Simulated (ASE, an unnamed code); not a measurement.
# Relaxing BH12C2I3N2 (P2_1/m) (80 atoms)

How does BH12C2I3N2 (P2_1/m) (80 atoms) relax, and what do bonds, charges and levels look like afterwards?

Main program and level: unnamed code; Kohn-Sham DFT, PBE+D4, PAW (set soft_2, large core), plane waves.

### Step 1. Set-up

The cell holds 80 atoms: 4 B, 48 H, 8 C, 12 I and 8 N. Its edges and angles: a = 9.339 Å, b = 14.279 Å, c = 9.484 Å, α = 90.0°, β = 118.5°, γ = 90.0°. It derives from BH12C2I3N2 (P2_1/m), repeated 1×2×1. BH12C2I3N2, space group P2_1/m, structure from the Crystallography Open Database, 1 x 2 x 1 conventional cells; positions as listed.

Limits known from the start: Only the Γ point is sampled, in a cell whose shortest periodic width is 8 Å. The levels lack spin–orbit coupling, which is large for the heavy elements here.

### Step 2. Single point at the start

A single point comes first, to see the forces before anything moves.

The input, input.yaml:

```yaml
crystal:
  lattice:
    - [9.3387, 0.0, 0.0]
    - [0.0, 14.2786, 0.0]
    - [-4.5245, 0.0, 8.33483]
  atoms:
    - { symbol: B, position: [0.1311, 0.125, 0.7365] }
    - { symbol: B, position: [0.8689, 0.375, 0.2635] }
    - { symbol: H, position: [0.302, 0.081, 0.951] }
    - { symbol: H, position: [0.698, 0.331, 0.049] }
    [... 70 atom lines left out ...]
    - { symbol: I, position: [0.36573, 0.875, 0.65759] }
    - { symbol: I, position: [0.63427, 0.625, 0.34241] }
    - { symbol: "N", position: [0.2427, 0.625, 0.9279] }
    - { symbol: "N", position: [0.7573, 0.875, 0.0721] }
    - { symbol: "N", position: [0.249, 0.625, 0.6573] }
    - { symbol: "N", position: [0.751, 0.875, 0.3427] }
kpoints:
  mp_grid: { grid: [1, 1, 1] }
hamiltonian:
  xc: pbe
  dispersion: d4
  pseudopotentials: { kind: paw, core: large }
scf:
  occupations: { method: fixed }
output:
  forces: true
  stress: true
  populations: intrinsic
  dos:
    method: { smearing: { sigma: 0.08 } }
    de: 0.1
    projected: { site_lists: { B: [B], C: [C], H: [H], I: [I], "N": ["N"] } }
  eigenvalues: true
```

Run with:

```bash
dft run input.yaml --threads 4 --pin off --max-ram 8192MiB --backend cpu --events-out ev --progress --plain --runs-dir out
```

Elapsed: 9.2 s, on 4 threads of AMD EPYC 9R45, shared host; peak memory 1.1 GiB; 25 s of CPU time.

The program notes that potentials were chosen by core size.

Numbers from this run:

```
free energy                                      : -68483.0841 eV
free energy per atom                             : -856.0386 eV/atom
SCF cycles                                       : 10
pressure                                         : 14.68 GPa
r.m.s. force component                           : 5.527 eV/Å
longest force                                    : 23.26 eV/Å
Fermi energy                                     : 0.7012 eV
gap (highest filled to lowest empty level) : 3.146 eV
```

The r.m.s. force component of 5.5 eV/Å and the pressure of 15 GPa set the starting point.

Neighbours are counted within 1.34 Å (H-C), 1.27 Å (H-N), 1.44 Å (H-B), 3.06 Å (I-I), 1.79 Å (C-N), 1.89 Å (N-B).

Length of the force by element and coordination:

```csv
element,coordination,atoms,mean length of the force (eV/Å),spread,least,most
B,all,4,1.60,0,1.60,1.60
C,all,8,4.62,0.357,4.26,4.98
H,all,48,7.85,5.92,2.13,20.4
I,all,12,0.730,0.251,0.502,1.08
I,1,8,0.845,0.235,0.609,1.08
I,2,4,0.502,0,0.502,0.502
N,all,8,16.2,7.04,9.19,23.3
```

### Step 3. Relaxation

With the cell held, the atoms are moved downhill towards a nearby minimum.

input.yaml, the sections that differ from step 2:

```yaml
output:
  forces: true
relax:
  f_tol: 0.05
  max_steps: 200
# crystal, kpoints, hamiltonian, scf: as in step 2
```

Elapsed: 15 s, on 4 threads; peak memory 1.1 GiB.

The steps of the relaxation:

```csv
step,energy less that of the first step (eV),largest force component (eV/Å)
1,0.0000,21.3395
2,-26.5678,1.8667
3,-28.2321,0.7534
4,-28.3365,0.2875
5,-28.3664,0.0930
6,-28.3803,0.0244
```

The atoms that moved most (Å):

```csv
atom,dx,dy,dz,length
H16,-0.242,0.000,-0.075,0.253
H56,-0.242,0.000,-0.075,0.253
H55,0.242,0.000,0.075,0.253
H15,0.242,0.000,0.075,0.253
I36,0.206,0.000,-0.111,0.234
I76,0.206,0.000,-0.111,0.234
I75,-0.206,0.000,0.111,0.234
I35,-0.206,0.000,0.111,0.234
```

The relaxation changed the energy by -355 meV/atom, and atoms moved by 0.15 Å r.m.s., 0.25 Å at most.

### Step 4. Structure statistics after relaxation

Bonds before and after, by the cutoffs listed below:

```csv
pair,bonds before,bonds after,mean before (Å),mean after (Å),spread before (Å),spread after (Å)
H-C,24,24,0.981,1.094,0.001,0.000
H-N,16,16,0.844,1.033,0.048,0.000
H-B,8,8,1.125,1.208,0.000,0.000
I-I,8,12,2.959,3.162,0.100,0.057
C-N,8,8,1.490,1.490,0.014,0.001
N-B,8,8,1.603,1.589,0.002,0.002
```

Density 2.72 g/cm³, 13.89 Å³ an atom.

g(r), total and by pair (bins of 0.2 Å):

```csv
r (Å),total,H-H,H-I,H-C,H-N,H-B,I-I
1.00,4.97,0.00,0.00,23.90,17.55,0.00,0.00
1.20,0.73,0.00,0.00,0.00,0.00,12.30,0.00
1.40,0.51,0.00,0.00,0.00,0.00,0.00,0.00
1.60,0.84,1.09,0.00,0.00,0.00,0.00,0.00
1.80,1.05,2.92,0.00,0.00,0.00,0.00,0.00
2.00,0.91,1.09,0.00,4.28,0.00,0.00,0.00
2.20,1.63,0.00,0.00,0.00,9.66,7.80,0.00
2.40,0.87,2.41,0.00,0.00,0.00,0.00,0.00
2.60,1.15,2.52,0.00,0.00,0.00,0.00,0.00
2.80,1.12,0.00,1.59,2.23,2.31,4.79,0.00
3.00,0.37,0.88,0.00,0.00,0.00,0.00,2.60
3.20,1.08,1.53,1.18,0.94,0.00,1.72,4.79
3.40,0.34,0.00,1.33,0.81,0.00,0.00,0.00
3.60,1.05,0.94,1.65,0.72,0.00,1.49,0.00
3.80,1.17,1.46,2.54,0.63,0.63,0.00,0.00
4.00,0.94,0.59,2.29,0.00,0.56,0.00,0.00
4.20,0.99,0.52,1.05,1.03,1.55,0.00,0.00
4.40,1.00,0.97,1.43,0.46,0.48,0.96,0.00
4.60,0.70,0.42,0.14,1.76,0.43,0.00,3.47
4.80,1.06,1.06,0.40,1.19,1.60,2.41,3.30
5.00,0.87,1.00,1.22,0.38,0.00,0.73,0.00
5.20,0.94,0.92,1.01,2.02,0.34,0.00,0.00
5.40,1.04,1.15,1.47,0.33,0.93,1.29,0.00
5.60,0.94,0.58,1.98,0.59,1.48,0.00,0.00
5.80,1.05,1.04,0.91,1.09,1.11,0.55,0.00
6.00,0.77,0.73,0.69,1.03,1.03,1.75,0.00
6.20,1.10,1.24,0.79,1.42,0.95,0.72,0.62
6.40,1.13,1.31,0.99,0.69,2.25,0.90,3.00
```

Bonds by pair of elements; cutoffs follow the first minimum of g(r), held within bounds set by covalent radii, and pairs that aren't listed don't count as bonded:

```csv
pair A-B,cutoff (Å),bonds,mean length (Å),spread (Å),shortest (Å),B about A,A about B
H-C,1.34,24,1.09,0,1.09,0.5,3
H-N,1.27,16,1.03,0,1.03,0.333,2
H-B,1.44,8,1.21,0,1.21,0.167,2
I-I,3.39,12,3.16,0.057,3.09,2,2
C-N,1.79,8,1.49,0.001,1.49,1,1
N-B,1.89,8,1.59,0.002,1.59,1,2
```

How many atoms have how many bonded neighbours:

```csv
element,mean,1,2,4
B,4,0,0,4
C,4,0,0,8
H,1,48,0,0
I,2,0,12,0
N,4,0,0,8
```

Bond angles (no mean is given where the spread exceeds 20°):

```csv
angle,count,mean (°),spread (°)
H-C-H,24,110,0.5
H-C-N,24,109,0.3
C-N-H,16,108,0.1
B-N-H,16,111,0.1
H-B-N,16,108,0.3
```

Counting bonds as in the table, all B atoms have 4, all C atoms have 4, all H atoms have 1 and all I atoms have 2 bonded neighbours. The H-C-H angle averages 110° with a spread of 0.5°.

### Step 5. Single point at the relaxed geometry

The electronic structure is read at the final geometry, in a run of its own.

The input, input.yaml:

```yaml
crystal:
  lattice:
    - [9.3387, 0.0, 0.0]
    - [0.0, 14.2786, 0.0]
    - [-4.5245, 0.0, 8.33483]
  atoms:
    - { symbol: B, position: [0.13208, 0.125, 0.73277] }
    - { symbol: B, position: [0.86792, 0.375, 0.26723] }
    - { symbol: H, position: [0.3164, 0.06718, 0.96174] }
    - { symbol: H, position: [0.6836, 0.31718, 0.03826] }
    [... 70 atom lines left out ...]
    - { symbol: I, position: [0.35011, 0.875, 0.67087] }
    - { symbol: I, position: [0.64989, 0.625, 0.32913] }
    - { symbol: "N", position: [0.24093, 0.625, 0.92275] }
    - { symbol: "N", position: [0.75907, 0.875, 0.07725] }
    - { symbol: "N", position: [0.24797, 0.625, 0.65331] }
    - { symbol: "N", position: [0.75203, 0.875, 0.34669] }
kpoints:
  mp_grid: { grid: [1, 1, 1] }
hamiltonian:
  xc: pbe
  dispersion: d4
  pseudopotentials: { kind: paw, core: large }
scf:
  occupations: { method: fixed }
output:
  forces: true
  stress: true
  populations: true
  dos:
    method: { smearing: { sigma: 0.1 } }
    de: 0.1
    projected: { site_lists: { B: [B], C: [C], H: [H], I: [I], "N": ["N"] } }
  eigenvalues: true
  write_density: true
  write_potential: true
  volumetric_format: npy
```

The job ended after 5.3 s (4 threads; peak memory 1.1 GiB).

Numbers from this run:

| Quantity | Value |
| --- | --- |
| free energy | -68511.4644 eV |
| free energy per atom | -856.3933 eV/atom |
| SCF cycles | 10 |
| pressure | -1.673 GPa |
| r.m.s. force component | 0.0087 eV/Å |
| longest force | 0.02849 eV/Å |
| Fermi energy | 0.5506 eV |
| gap (highest filled to lowest empty level) | 2.965 eV |
| spilling of the projection | 0.009697 |

Löwdin charges by element (they lack the spilled electrons, 0.026 e an atom on average):

```csv
element,coordination,atoms,mean charge (e),spread,least,most
B,all,4,-0.132,0,-0.132,-0.132
C,all,8,-0.335,4.0e-4,-0.335,-0.334
H,all,48,0.208,0.0969,0.0131,0.304
I,all,12,-0.208,0.0239,-0.242,-0.191
N,all,8,-0.273,0,-0.273,-0.273
```

States in the cell by windows of 1 eV, zero at the Fermi level; the larger projections on atomic orbitals stand beside the total:

```csv
from (eV),to (eV),total,I p,H s,N p,C p,B p,I s
-18,-17,8.0,0.0,1.7,0.1,0.5,0.5,0.0
-17,-12,0.0,0.0,0.0,0.0,0.0,0.0,0.0
-12,-11,23.8,0.0,5.2,2.9,0.2,0.2,8.0
-11,-10,16.2,0.6,0.2,0.1,0.0,0.0,14.9
-10,-9,0.0,0.0,0.0,0.0,0.0,0.0,0.0
-9,-8,14.5,0.1,3.2,7.7,1.3,0.3,0.1
-8,-7,9.5,0.0,2.5,5.4,1.1,0.0,0.1
-7,-6,15.6,0.0,2.6,6.8,4.5,0.9,0.1
-6,-5,3.8,0.0,0.7,1.4,1.5,0.1,0.0
-5,-4,16.0,0.1,5.5,2.2,7.3,0.2,0.0
-4,-3,16.2,0.1,6.1,2.0,7.2,0.5,0.0
-3,-2,26.7,13.8,4.4,2.6,1.9,2.6,0.6
-2,-1,21.7,13.3,3.8,0.4,0.3,3.5,0.1
-1,0,30.1,28.6,0.4,0.3,0.1,0.3,0.0
0,1,5.9,5.8,0.0,0.0,0.0,0.0,0.0
1,2,0.0,0.0,0.0,0.0,0.0,0.0,0.0
2,3,1.8,1.8,0.0,0.0,0.0,0.0,0.0
3,4,6.2,6.1,0.0,0.0,0.0,0.0,0.0
4,5,1.0,0.0,0.4,0.1,0.0,0.0,0.0
```

With fixed occupations the program's Fermi level is the highest filled level; weight inside the gap is the broadening of levels at its edges.

Between -19 and -18 eV lie 8 more states.

The levels nearest the highest filled one (over half full), pooled over k-points and spins:

```csv
level less the highest filled one (eV),occupation
-0.0829,2
-0.0829,2
-0.0601,2
-0.0601,2
-0.0375,2
0,2
2.96,0
3.01,0
3.01,0
3.06,0
4.96,0
5.83,0
```

Mean Löwdin charges: B -0.13, C -0.33, H +0.21, I -0.21, N -0.27 e (they miss 0.97 % of the electrons, so they add up to more than the cell's charge). Charges this small depend on the projection, at times even in sign. The largest share in the top eV of filled states is I p (96 % of the projected weight), and in the lowest eV of empty states I p (100 % of the projected weight).

### Step 6. Summary of results

| Property | Result |
| --- | --- |
| energy change in the relaxation | -354.8 meV/atom |
| r.m.s. displacement | 0.149 Å |
| largest displacement | 0.253 Å |
| free energy per atom | -856.3933 eV/atom |
| density | 2.723 g/cm³ |
| pressure | -1.673 GPa |
| r.m.s. force component | 0.0087 eV/Å |
| gap (highest filled to lowest empty level) | 2.965 eV |
| wall time of the 3 DFT runs | 30 s |

Relaxation lowers the energy by 355 meV/atom and moves atoms by 0.15 Å r.m.s.; the r.m.s. force component goes from 5.5 to 0.0087 eV/Å, the pressure goes from 15 to -1.7 GPa, and the gap from 3.15 to 2.96 eV. By the final cutoffs 0 of 72 bonded pairs parted and 4 joined. From the first step to the last the energy fell by 28.380 eV, and the largest move was 0.25 Å (H16, with 3 other atoms within 2 % of it). The I-I bonds go from 2.959 Å (spread 0.100) to 3.162 Å (spread 0.057), and their number from 8 to 12. Counting bonds as in the table, all B atoms have 4, all C atoms have 4, all H atoms have 1 and all I atoms have 2 bonded neighbours. Filled and empty levels are parted by 2.96 eV at Γ alone; the mesh holds the band edges only if they fold onto it, so the gap at this level can be narrower or closed.

What to keep in mind: The stress is far from hydrostatic: its diagonal is -1.4, 0.1, -3.7 GPa, compression counted positive. Forces of over 1 eV/Å at the start, largest on N, show that the listed positions lie far from a minimum at this level. The pressure of -1.7 GPa means that a free cell would contract at this level.

[Logs are printed without paths, hosts, clocks, repeated set-up lines and the standing remarks that a program may print on its own settings, such as how far it seeks lower states.]

[Hosts, paths, dates, database ids (printed as entryN), source tags and the programs' standing remarks are cut or masked in the printed files.]
